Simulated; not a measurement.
## Magnetic state of GdSi2Ru2 from several starts

A self-consistent run ends on one state, which hangs on the start. Several orders of GdSi2Ru2 are therefore started and their energies compared.

Method: PBEsol with U = 6 eV on Gd f; plane-wave spin-polarised DFT, collinear, default PAW files, self-consistent single point.

**Measured values to reproduce.**

“Spin Dynamics of the Centrosymmetric Skyrmion Material GdRu2Si2” (2024, arxiv:2406.04524) reports for GdRu2Si2, tetragonal ThCr2Si2-type, by neutron powder diffraction, magnetic Rietveld (arc-melted polycrystal, 160Gd enriched, 5 K): moment (ordered moment per Gd, 2-q topological spin-stripe structure with …) 6.98 ± 0.02 μB [model-dependent refinement; ratios of moment components fixed to literature values so …].

In doubt: couplings from runs with rigid moments are approximate, which bears on exchange couplings and what follows from them.

**1. Starting point**

The structure is tetragonal, space group I4/mmm (No. 139). The conventional cell has a = 4.176 Å, b = 4.176 Å, c = 9.607 Å, α = 90.00°, β = 90.00°, γ = 90.00°. Gd has 8 Ru at 3.18 Å and 10 Si at 3.22 to 3.52 Å nearest. Nearest to Si lie 4 Ru at 2.37 Å and 1 Si at 2.57 Å and 5 Gd at 3.22 to 3.52 Å. Ru has 4 Si at 2.37 Å and 4 Ru at 2.95 Å and 4 Gd at 3.18 Å nearest. Farther neighbours are not listed.

**2. Run 1 (ferro +)**

The first start has every moment pointing the same way.

Contents of input.yaml:

```yaml
crystal:
  lattice:
    - [-2.0880941803, 2.0880941803, 4.8035851162]
    - [2.0880941803, -2.0880941803, 4.8035851162]
    - [2.0880941803, 2.0880941803, -4.8035851162]
  atoms:
    - { symbol: Gd, position: [0.0, 0.0, 0.0], spin: 7.0 }
    - { symbol: Si, position: [0.36649989, 0.36649989, 0.0] }
    - { symbol: Si, position: [0.63350011, 0.63350011, 0.0] }
    - { symbol: Ru, position: [0.25, 0.75, 0.5] }
    - { symbol: Ru, position: [0.75, 0.25, 0.5] }
magnetization:
  spin_polarized: true
kpoints:
  mp_grid: { grid: [14, 14, 14] }
hamiltonian:
  xc: pbesol
  hubbard:
    sites: [{ species: Gd, l: f, u_eff: 6.0 }]
    projectors: ortho-atomic
scf:
  occupations: { method: fermi_dirac, width: 0.1 }
  lower_state_search: "off"
checkpoint:
  write: ground.run
  compress: false
  write_wavefunctions: false
  write_every: 100000
```

Started as:

```bash
dft run input.yaml --threads 4 --pin off --max-ram 8192MiB --backend cpu --events-out ev --progress --plain --runs-dir out
```

Numbers of over 12 decimals in the logs are rounded to 6 here.

What it wrote:

```text
Engine: dft, aarch64-unknown-linux-gnu
Pseudopotentials: kind: paw
Pseudopotential: Gd, paw, valence charge 18, recommended cutoff 420 eV (normal), Gd.paw
Pseudopotential: Si, paw, valence charge 4, recommended cutoff 420 eV (normal), Si.paw
Pseudopotential: Ru, paw, valence charge 16, recommended cutoff 420 eV (normal), Ru.paw
Functional definition: PBEsol
  exchange = pbesol_x
  correlation = pbesol_c
Crystal: 5 atoms, lattice volume = 83.777 Å³
Basis set: ecut = 420 eV, 1637 PW (Γ)
Bands: 39, of which v1, the nominal top of the filled ones, is band 29 counted from 1 (28 counted from 0)
Symmetry: 16 space group operations
Space group: I4/mmm (ITA 139), of the structure as read, at distance tolerance 4.4e-5 Å
Magnetic group: BNS 139.531 (UNI 1191), of the structure as read, at distance tolerance 4.4e-5 Å
k-points: 244 of 2744
Non-local potential: Gd, projectors of the file, l = 0: 3, l = 1: 2, l = 2: 2, l = 3: 3
Non-local potential: Si, projectors of the file, l = 0: 2, l = 1: 2, l = 2: 2
Non-local potential: Ru, projectors of the file, l = 0: 3, l = 1: 2, l = 2: 2, l = 3: 1
PAW form: soft (Blöchl's): semilocal exchange-correlation on the pseudo side does not see the compensation charge
PAW frozen core: Gd, regenerated for the run's functional, and the local potential with it (the file was generated under x = pbe(κ = 0.804, μ = 0.219515), c = pbe(β = 0.066725))
PAW frozen core: Si, regenerated for the run's functional, and the local potential with it (the file was generated under x = pbe(κ = 0.804, μ = 0.219515), c = pbe(β = 0.066725))
PAW frozen core: Ru, regenerated for the run's functional, and the local potential with it (the file was generated under x = pbe(κ = 0.804, μ = 0.219515), c = pbe(β = 0.066725))
PAW one-centre angular grid: Gd, 590 points (default); XC on 64 Gauss nodes
PAW one-centre angular grid: Si, 110 points (default); XC on 64 Gauss nodes
PAW one-centre angular grid: Ru, 590 points (default); XC on 64 Gauss nodes
Initial density: superposition of atomic densities (chi_scale 0.1, normalization cell, long waves kept (reshape's long-wave potential 0.00 eV rms))
Starting moments: Σ|m| = 7 μB on 1 of 5 sites
Initial wavefunctions: pseudopotential atomic-orbital guess
Functional: x = pbesol(κ = 0.804, μ = 0.123457), c = pbesol(β = 0.046)
SCF iter   1: F=—  HF=-22109.946375 eV  |F-HF|=—  |Δ(HF+E_count)|=         —  Δρ=1.95e-1 (↑1.71e-1 ↓1.95e-1)  dr2=2.80e1  dr2_m=2.16e1  M=7.416 μB ∫|m|=7.763 μB  β_m=1.00  ethr=3.10e-3  ⟨swp⟩=6.0  Hψ=73069  notcnv=0
preconditioner: auto → Kerker (q_TF=auto, 2.566 Å⁻¹)  [metal: Δε(μ)=0.004 eV  Ē_g=9.316 eV  σ=0.100 eV  W_gap=0.01  n_scr=30 (ndim 8)  ℏωp=25.7 eV  f_vac=0.000  D(μ)=3.55/eV (n_scr^D=32)]
spin=Collinear: Kerker preconditioning applied to the charge; magnetization (m = ρ↑ − ρ↓) channel mixes plain (no charge-response kernel on spin).
SCF iter   2: F=—  HF=-22102.250075 eV  |F-HF|=—  |Δ(HF+E_count)|=    7.70e0  Δρ=3.61e-2 (↑2.79e-2 ↓3.61e-2)  dr2=3.10e0  dr2_m=1.16e-1  M=7.224 μB ∫|m|=7.491 μB  β_m=0.30  ethr=3.10e-3  ⟨swp⟩=3.0  Hψ=44432  notcnv=0  defer=4
SCF iter   3: F=—  HF=-22105.342110 eV  |F-HF|=—  |Δ(HF+E_count)|=    3.09e0  Δρ=1.61e-2 (↑1.19e-2 ↓1.61e-2)  dr2=3.51e-1  dr2_m=5.69e-2  M=7.227 μB ∫|m|=7.424 μB  β_m=0.30  ethr=3.10e-3  ⟨swp⟩=2.3  Hψ=34494  notcnv=0  defer=19
SCF iter   4: F=—  HF=-22106.969867 eV  |F-HF|=—  |Δ(HF+E_count)|=    1.63e0  Δρ=8.52e-3 (↑6.23e-3 ↓8.52e-3)  dr2=6.46e-2  dr2_m=2.88e-2  M=7.219 μB ∫|m|=7.408 μB  β_m=0.30  ethr=6.05e-4  ⟨swp⟩=2.5  Hψ=38852  notcnv=0  defer=390
SCF iter   5: F=—  HF=-22107.690360 eV  |F-HF|=—  |Δ(HF+E_count)|=   7.20e-1  Δρ=5.51e-3 (↑5.51e-3 ↓4.89e-3)  dr2=8.00e-3  dr2_m=1.83e-2  M=7.213 μB ∫|m|=7.394 μB  β_m=0.30  ethr=1.11e-4  ⟨swp⟩=2.4  Hψ=33670  notcnv=0  defer=390
SCF iter   6: F=—  HF=-22108.033913 eV  |F-HF|=—  |Δ(HF+E_count)|=   3.44e-1  Δρ=3.80e-3 (↑3.80e-3 ↓2.73e-3)  dr2=1.07e-3  dr2_m=8.07e-3  M=7.208 μB ∫|m|=7.381 μB  β_m=0.30  ethr=1.38e-5  ⟨swp⟩=2.0  Hψ=35523  notcnv=0  defer=391
Mixer restart at iter 6: flushing history
spin-set hold released at iteration 6 (site moments contracting): the magnetisation degrees of freedom join the quasi-Newton model from the next iteration; the mixer history was flushed
SCF iter   7: F=—  HF=-22108.203001 eV  |F-HF|=—  |Δ(HF+E_count)|=   1.69e-1  Δρ=2.62e-3 (↑2.62e-3 ↓1.69e-3)  dr2=7.76e-4  dr2_m=3.47e-3  M=7.204 μB ∫|m|=7.370 μB  β_m=0.65  ethr=1.84e-6  ⟨swp⟩=2.0  Hψ=34620  notcnv=0  defer=391
SCF iter   8: F=—  HF=-22108.370278 eV  |F-HF|=—  |Δ(HF+E_count)|=   1.67e-1  Δρ=7.30e-4 (↑7.30e-4 ↓3.33e-4)  dr2=3.41e-4  dr2_m=2.05e-4  M=7.191 μB ∫|m|=7.339 μB  β_m=0.65  ethr=1.34e-6  ⟨swp⟩=3.1  Hψ=40053  notcnv=0  defer=391
SCF iter   9: F=—  HF=-22108.370214 eV  |F-HF|=—  |Δ(HF+E_count)|=   6.46e-5  Δρ=2.19e-4 (↑1.43e-4 ↓2.19e-4)  dr2=4.44e-5  dr2_m=1.76e-5  M=7.190 μB ∫|m|=7.337 μB  β_m=0.66  ethr=5.89e-7  ⟨swp⟩=2.0  Hψ=31260  notcnv=0  defer=390
SCF iter  10: F=—  HF=-22108.370222 eV  |F-HF|=—  |Δ(HF+E_count)|=   7.81e-6  Δρ=1.17e-4 (↑1.17e-4 ↓6.30e-5)  dr2=2.17e-5  dr2_m=4.92e-6  M=7.190 μB ∫|m|=7.335 μB  β_m=0.78  ethr=7.66e-8  ⟨swp⟩=2.0  Hψ=30817  notcnv=0  defer=391
SCF iter  11: F=—  HF=-22108.370223 eV  |F-HF|=—  |Δ(HF+E_count)|=   1.88e-6  Δρ=5.39e-5 (↑5.39e-5 ↓3.65e-5)  dr2=4.50e-6  dr2_m=8.57e-7  M=7.190 μB ∫|m|=7.333 μB  β_m=0.66  ethr=3.74e-8  ⟨swp⟩=2.2  Hψ=28867  notcnv=0  defer=389
SCF iter  12: F=—  HF=-22108.370222 eV  |F-HF|=—  |Δ(HF+E_count)|=   1.07e-6  Δρ=1.35e-5 (↑1.35e-5 ↓1.05e-5)  dr2=1.03e-6  dr2_m=3.02e-8  M=7.190 μB ∫|m|=7.333 μB  β_m=0.82  ethr=7.76e-9  ⟨swp⟩=2.0  Hψ=28150  notcnv=0  defer=389
SCF iter  13: F=-22108.370222 eV  HF=-22108.370222 eV  |F-HF|=2.81e-8  |Δ(HF+E_count)|=   1.34e-7  Δρ=2.85e-6 (↑2.37e-6 ↓2.85e-6)  dr2=3.92e-8  dr2_m=1.02e-9  M=7.189 μB ∫|m|=7.333 μB  ethr=1.72e-10  ⟨swp⟩=2.0  Hψ=56875  notcnv=0
SCF 1 converged in 13 iterations: F = -22108.370222 eV  dr2 = 3.92e-8
  greatest PAW one-centre occupation: 0.999 electrons in one spin orbital (limit 2), on the Ru atom at site 4 (counted from 0), in its partial waves of l = 0
SCF converged after 13 iterations
Magnetization: 7.1895 μB (32.5947 up, 25.4053 down)
Absolute magnetization: 7.3330 μB (∫|ρ↑−ρ↓|, with the PAW one-centre terms)
Spin contamination: 0.0737 ħ² per cell (⟨S²⟩ above its minimum at these occupations)
Per-site moments (μB) at R_I (Å): [(7.097891, 1.312810), (-0.00572911, 0.977270), (-0.00572911, 0.977270), (-0.022731, 0.977270), (-0.022731, 0.977270)]
Free energy (F): -22108.370222 eV
Harris-Foulkes:  -22108.370222 eV  (|F-HF|=2.81e-8)
Internal energy: -22108.291568 eV  (E = F + TS)
E sigma→0 (E₀):  -22108.330895 eV
Entropy (-TS):   -0.078654 eV (-15.731 meV/atom)
Fermi energy:    15.522254 eV
--- Per-component energies (eV) ---
  E_band       = -252.245609
  E_kinetic    = 1525.571825
  E_local      = -5735.704519  (includes V_loc(G=0)·N_el)
  E_nonlocal   = 1030.410831
  E_hartree    = 2167.206282
  E_xc         = -725.673065
  E_vxc        = -830.842169  (∫ρ·V_xc dr)
  E_hubbard    = 0.109443  (on-site DFT+U / exact-exchange correction)
  E_vhub       = -20.848626  (the Hubbard potential's part of the band-sum identity)
  E_paw        = -14143.069745  (= ΣΔE_a)
  E_vpaw       = -555.239940  (= ΣTr[D̂ρ^β])
  E_aug_tail   = -0.000363  (compensation charges beyond the density's cutoff)
  E_ewald      = -6228.373141
  E_core_change = 1.230884  (= ΣΔE_core)
  E_smearing   = -0.078654  (= −TS)
  E_closure    = 0.000000  (closes the sum)
  Σ components = -22108.370222   (vs F -22108.370222, Δ=0.00e0)
Occupation matrices written to <dir>
```

Wall time 32 s (4 threads of Arm Neoverse V1, shared host); peak memory 1.5 GiB; 2.1 min of CPU time.

Site moment by atom:

```csv
atom,site moment (μB)
Gd1,7.10
Si2,-0.01
Si3,-0.01
Ru4,-0.02
Ru5,-0.02
```

The run ends ferromagnetic, with moments up to 7.10 μB.

**3. Order 2, typed as antiferro q=(0,0,1/2) +−**

Wavevectors q are in fractions of the reciprocal vectors of the first cell as typed.

Opposed moments come next; the k mesh has the same density, so that energies compare.

The cell is doubled to 10 atoms to hold this order.

input.yaml, the sections that differ from step 2:

```yaml
crystal:
  lattice:
    - [-2.0880941803, 2.0880941803, 4.8035851162]
    - [2.0880941803, -2.0880941803, 4.8035851162]
    - [4.1761883606, 4.1761883606, -9.6071702324]
  atoms:
    - { symbol: Gd, position: [0.0, 0.0, 0.0], spin: 7.0 }
    - { symbol: Gd, position: [0.0, 0.0, 0.5], spin: -7.0 }
    - { symbol: Si, position: [0.36649989, 0.36649989, 0.0] }
    - { symbol: Si, position: [0.36649989, 0.36649989, 0.5] }
    - { symbol: Si, position: [0.63350011, 0.63350011, 0.0] }
    - { symbol: Si, position: [0.63350011, 0.63350011, 0.5] }
    - { symbol: Ru, position: [0.25, 0.75, 0.25] }
    - { symbol: Ru, position: [0.25, 0.75, 0.75] }
    - { symbol: Ru, position: [0.75, 0.25, 0.25] }
    - { symbol: Ru, position: [0.75, 0.25, 0.75] }
kpoints:
  mp_grid: { grid: [14, 14, 7] }
# magnetization, hamiltonian, scf, checkpoint: as in step 2
```

What it wrote:

```text
[...]
Crystal: 10 atoms, lattice volume = 167.554 Å³
Basis set: ecut = 420 eV, 3267 PW (Γ)
Bands: 78, of which v1, the nominal top of the filled ones, is band 58 counted from 1 (57 counted from 0)
Symmetry: 8 space group operations
[...]
k-points: 228 of 1372
[...]
Starting moments: Σ|m| = 14 μB on 2 of 10 sites
Starting magnetic order: antiferromagnet; a translation exchanges its spin sublattices: spin-degenerate at every k-point
[...]
SCF iter   1: F=—  HF=-44220.045444 eV  |F-HF|=—  |Δ(HF+E_count)|=         —  Δρ=1.84e-1 (↑1.84e-1 ↓1.84e-1)  dr2=5.71e1  dr2_m=4.31e1  M=0.000 μB ∫|m|=15.489 μB  β_m=1.00  ethr=3.10e-3  ⟨swp⟩=6.2  Hψ=69211  notcnv=0  defer=19
[...]
SCF iter  13: F=-44216.730771 eV  HF=-44216.730771 eV  |F-HF|=5.84e-8  |Δ(HF+E_count)|=   3.34e-7  Δρ=2.47e-6 (↑2.47e-6 ↓2.47e-6)  dr2=7.90e-8  dr2_m=1.25e-9  M=0.000 μB ∫|m|=14.484 μB  ethr=8.62e-11  ⟨swp⟩=2.0  Hψ=56832  notcnv=0
SCF 1 converged in 13 iterations: F = -44216.730771 eV  dr2 = 7.90e-8
[...]
SCF converged after 13 iterations
Magnetization: 0.0000 μB (58.0000 up, 58.0000 down)
Absolute magnetization: 14.4862 μB (∫|ρ↑−ρ↓|, with the PAW one-centre terms)
[...]
Per-site moments (μB) at R_I (Å): [(7.080306, 1.312810), (-7.080306, 1.312810), (-0.00134514, 0.977270), (0.00134514, 0.977270), (-0.00134514, 0.977270), (0.00134514, 0.977270), (6.025918779964691e-17, 0.977270), (-2.597741324609225e-16, 0.977270), (-9.099457900160215e-17, 0.977270), (-1.186511311717411e-16, 0.977270)]
Free energy (F): -44216.730771 eV
[...]
Internal energy: -44216.570211 eV  (E = F + TS)
E sigma→0 (E₀):  -44216.650491 eV
Entropy (-TS):   -0.160560 eV (-16.056 meV/atom)
Fermi energy:    15.516476 eV
[...]
Occupation matrices written to <dir>
```

Elapsed: 73 s, on 4 threads; peak memory 4.2 GiB.

Site moment by atom:

```csv
atom,site moment (μB)
Gd1,7.08
Gd2,-7.08
Si3,0.00
Si4,0.00
Si5,0.00
Si6,0.00
Ru7,0.00
Ru8,0.00
Ru9,0.00
Ru10,0.00
```

The run ends antiferromagnetic, with moments up to 7.08 μB, 0.967 meV an atom above the first run in free energy.

**4. Start 3: antiferro q=(1/2,1/2,1/2) +−**

A self-consistent run from these starting moments shows which magnetic state they lead to.

The cell is doubled to 10 atoms to hold this order.

This run holds the same structure in another cell (a 5.639 → 11.277 Å, b 5.639 → 9.607 Å, c 11.277 → 4.176 Å, α 136.5 → 90.0°, β 136.5 → 68.3°, γ 63.2 → 31.6°).

input.yaml, the sections that differ from step 3:

```yaml
crystal:
  lattice:
    - [-4.1761883606, 4.1761883606, 9.6071702324]
    - [0.0, 0.0, 9.6071702324]
    - [0.0, 4.1761883606, 0.0]
  atoms:
    - { symbol: Gd, position: [0.0, 0.0, 0.0], spin: 7.0 }
    - { symbol: Gd, position: [0.5, 0.0, 0.0], spin: -7.0 }
    - { symbol: Si, position: [0.0, 0.36649989, 0.0] }
    - { symbol: Si, position: [0.5, 0.36649989, 0.0] }
    - { symbol: Si, position: [0.0, 0.63350011, 0.0] }
    - { symbol: Si, position: [0.5, 0.63350011, 0.0] }
    - { symbol: Ru, position: [0.5, 0.75, 0.5] }
    - { symbol: Ru, position: [0.0, 0.75, 0.5] }
    - { symbol: Ru, position: [0.0, 0.25, 0.5] }
    - { symbol: Ru, position: [0.5, 0.25, 0.5] }
kpoints:
  mp_grid: { grid: [7, 14, 14] }
# magnetization, hamiltonian, scf, checkpoint: as in step 3
```

What it wrote:

```text
[...]
Free energy (F): -44216.724701 eV
[...]
Internal energy: -44216.564588 eV  (E = F + TS)
E sigma→0 (E₀):  -44216.644644 eV
Entropy (-TS):   -0.160113 eV (-16.011 meV/atom)
Fermi energy:    15.516476 eV
[...]
Occupation matrices written to <dir>
[key lines of the parts left out:]
SCF converged after 13 iterations
Magnetization: 0.0000 μB (58.0000 up, 58.0000 down)
```

It took 54 s on 4 threads; peak memory 2.8 GiB; 3.5 min of CPU time.

Site moment by atom:

```csv
atom,site moment (μB)
Gd1,7.07
Gd2,-7.07
Si3,0.01
Si4,-0.01
Si5,0.01
Si6,-0.01
Ru7,0.00
Ru8,0.00
Ru9,0.00
Ru10,0.00
```

The run ends antiferromagnetic, with moments up to 7.07 μB, 1.57 meV an atom above the first run in free energy.

**5. Order 4, typed as antiferro q=(0,1/2,0) +−**

A self-consistent run from these starting moments shows which magnetic state they lead to.

This order needs a doubled cell of 10 atoms.

This run holds the same structure in another cell (a 11.277 → 5.639 Å, b 9.607 → 11.277 Å, c 4.176 → 5.639 Å, α 90.0 → 136.5°, β 68.3 → 136.5°, γ 31.6 → 63.2°).

input.yaml, the sections that differ from step 4:

```yaml
crystal:
  lattice:
    - [-2.0880941803, 2.0880941803, 4.8035851162]
    - [4.1761883606, -4.1761883606, 9.6071702324]
    - [2.0880941803, 2.0880941803, -4.8035851162]
  atoms:
    - { symbol: Gd, position: [0.0, 0.0, 0.0], spin: 7.0 }
    - { symbol: Gd, position: [0.0, 0.5, 0.0], spin: -7.0 }
    - { symbol: Si, position: [0.36649989, 0.183249945, 0.0] }
    - { symbol: Si, position: [0.36649989, 0.683249945, 0.0] }
    - { symbol: Si, position: [0.63350011, 0.316750055, 0.0] }
    - { symbol: Si, position: [0.63350011, 0.816750055, 0.0] }
    - { symbol: Ru, position: [0.25, 0.375, 0.5] }
    - { symbol: Ru, position: [0.25, 0.875, 0.5] }
    - { symbol: Ru, position: [0.75, 0.125, 0.5] }
    - { symbol: Ru, position: [0.75, 0.625, 0.5] }
kpoints:
  mp_grid: { grid: [14, 7, 14] }
# magnetization, hamiltonian, scf, checkpoint: as in step 4
```

What it wrote:

```text
[...]
Crystal: 10 atoms, lattice volume = 167.554 Å³
Basis set: ecut = 420 eV, 3279 PW (Γ)
Bands: 78, of which v1, the nominal top of the filled ones, is band 58 counted from 1 (57 counted from 0)
Symmetry: 4 space group operations
[...]
k-points: 372 of 1372
[...]
Starting moments: Σ|m| = 14 μB on 2 of 10 sites
[...]
Free energy (F): -44216.732587 eV
[...]
Internal energy: -44216.572987 eV  (E = F + TS)
E sigma→0 (E₀):  -44216.652787 eV
Entropy (-TS):   -0.159600 eV (-15.960 meV/atom)
Fermi energy:    15.515924 eV
[...]
Occupation matrices written to <dir>
[key lines of the parts left out:]
SCF converged after 13 iterations
Magnetization: 0.0000 μB (58.0000 up, 58.0000 down)
```

It took 2 min on 4 threads; peak memory 6.4 GiB.

The run ends antiferromagnetic, with moments up to 7.08 μB, 0.786 meV an atom above the first run in free energy.

**6. Energies of the orders**

Lowest of the starts tried; no proof of the ground state. Ranking, by row:

```csv
typed order,final state,order kept,energy over the lowest (meV an atom),energy (meV a magnetic atom),largest moment (μB),net moment (μB a cell),atoms
ferro +,ferromagnetic,yes,0,0,7.098,7.189,5
"antiferro q=(0,1/2,0) +-",antiferromagnetic,yes,0.786,3.929,7.083,0,10
"antiferro q=(0,0,1/2) +-",antiferromagnetic,yes,0.967,4.837,7.08,0,10
"antiferro q=(1/2,1/2,1/2) +-",antiferromagnetic,yes,1.574,7.872,7.07,0,10
```

**7. Do the couplings give these energies?**

Couplings from a run on the lowest state (rigid moments), for some of the shells:

```csv
pair,distance (Å),mean J (meV),range within the shell (meV)
Gd–Gd,4.18,0.0665,0
Gd–Gd,5.64,0.458,0
Gd–Gd,5.91,-0.0469,0
Gd–Gd,8.17,0.0240,0
Gd–Gd,8.35,-0.00186,0
Gd–Gd,9.34,-0.00891,0
Gd–Gd,9.61,0.0685,0
Gd–Gd,10.08,-0.00963,0
```

With E = −Σ J e·e over ordered pairs, summed pair by pair out to 11.68 Å, the orders cost (meV a magnetic atom):

```csv
typed order,self-consistent,from the couplings
ferro +,0.0,0.0
"antiferro q=(0,1/2,0) +-",3.9,4.0
"antiferro q=(0,0,1/2) +-",4.8,4.4
"antiferro q=(1/2,1/2,1/2) +-",7.9,7.5
```

**8. What came out**

```json
{"lowest state found": "ferromagnetic (typed ferro +)", "largest site moment in that state": "7.10 μB", "net moment a cell in that state": "7.19 μB", "next state": "antiferromagnetic, 3.93 meV a magnetic atom higher"}
```

In words: Of the runs that finished, the ferromagnetic state from the start «ferro +» lies lowest, with moments up to 7.10 μB, 3.9 meV a magnetic atom below the next, an antiferromagnetic state. The moments on Gd change by no more than 1 % between the orders, so they keep their size. A coupling run on the lowest state with moments reads a negative rotation (-0.30 meV a cell at q = (0.07, -0.07, 0.07) of its cell, a point of a coarse mesh), so another order, collinear or not, may lie lower; for orders in the ranking the self-consistent energies outweigh this reading. The couplings rank the orders as the self-consistent runs do; the largest miss is 0.459 meV, on an order at 4.84 meV.

**Limits.** Only free energies at a smearing of 0.1 eV are compared; with states at the Fermi level the differences shift at zero width. Only the starts of this study were tried; further patterns, canted and longer-period orders are not in the ranking. Computed site moments are spin alone, inside a sphere; measured ones hold the orbital part as well. The cell is a computed entry of a database, at its computed volume; whether it is the phase that this substance takes at low temperature was not checked, so the results belong to this structure alone. The program's own search for lower states was off in the run that this rests on. The 4f shell is half filled, so it carries no orbital moment to first order.

Computed beside measured:

```
        quantity  measured  PBEsol with U = 6 eV on Gd f
moment (Gd) (μB)      6.98                 7.10 (+1.7 %)
```

Measured values from arxiv:2406.04524 (2024).

Verdict: The moment is off by +1.7 %. No cell relaxation is part of this session.

[Logs and program files are shortened in this print: banners, set-up blocks, solver, clock and traceback lines can be left out without a mark of their own.]

[Logs are printed without paths, hosts, clocks, repeated set-up lines and the standing remarks that a program may print on its own settings, such as how far it seeks lower states.]

[Hosts, paths, dates, database ids (printed as entryN), source tags and the programs' standing remarks are cut or masked in the printed files.]

[Where a cell is said to come from a database of computed structures, the database is the Materials Project.]
